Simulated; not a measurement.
# Direct or indirect: MgH2O2 sheet (P3m1)

```xyz
5
Lattice="3.4313 0.0000 0.0000 1.7157 2.9716 0.0000 0.0000 0.0000 29.0796" Properties=species:S:1:pos:R:3 pbc="T T T"
Mg    3.4313    1.9811   10.1960
O     0.0000    0.0000    8.9865
O     1.7157    0.9905   10.7766
H     0.0000    0.0000    8.0192
H     1.7157    0.9905    9.7869
```

Method: PBE, independent particles, without spin-orbit coupling, line width 0.05 eV (Gaussian). The band structure gives a fundamental gap of 3.79 eV. The spectrum of vertical transitions near the edge:

```json
{"E (eV)": "3.30", "absorbance (%), E ∥ xy": "0.00"}
{"E (eV)": "3.42", "absorbance (%), E ∥ xy": "0.00"}
{"E (eV)": "3.54", "absorbance (%), E ∥ xy": "0.00"}
{"E (eV)": "3.66", "absorbance (%), E ∥ xy": "0.00"}
{"E (eV)": "3.78", "absorbance (%), E ∥ xy": "0.67"}
{"E (eV)": "3.90", "absorbance (%), E ∥ xy": "1.43"}
{"E (eV)": "4.02", "absorbance (%), E ∥ xy": "1.30"}
{"E (eV)": "4.14", "absorbance (%), E ∥ xy": "1.18"}
{"E (eV)": "4.26", "absorbance (%), E ∥ xy": "1.07"}
{"E (eV)": "4.38", "absorbance (%), E ∥ xy": "0.97"}
{"E (eV)": "4.50", "absorbance (%), E ∥ xy": "0.88"}
{"E (eV)": "4.62", "absorbance (%), E ∥ xy": "0.80"}
{"E (eV)": "4.74", "absorbance (%), E ∥ xy": "0.73"}
{"E (eV)": "4.86", "absorbance (%), E ∥ xy": "0.67"}
{"E (eV)": "4.98", "absorbance (%), E ∥ xy": "0.64"}
```

Problem. Is the gap direct or indirect, and about where do vertical transitions set in?

Solution. Direct: the band path has its least direct gap at the fundamental one, 3.79 eV, and the curves rise from there. Lines are broadened by 0.05 eV, which spreads the edge.

Note: cells built here by substitution need not match a known phase.

Wall times of the underlying runs (PBE, MgH2O2, 5 atoms, k-mesh 9×9×1, cutoff 420 eV), all on 4 threads of AMD EPYC 7R43 (Zen 3), shared host:

| run | dense mesh | wall time |
| --- | --- | --- |
| cell relaxation | – | 9.1 s |
| SCF and bands | – | 4.6 s |
| SCF and optical response | 12×12×1 | 15 s |

[Logs are printed without paths, hosts, clocks, repeated set-up lines and the standing remarks that a program may print on its own settings, such as how far it seeks lower states.]
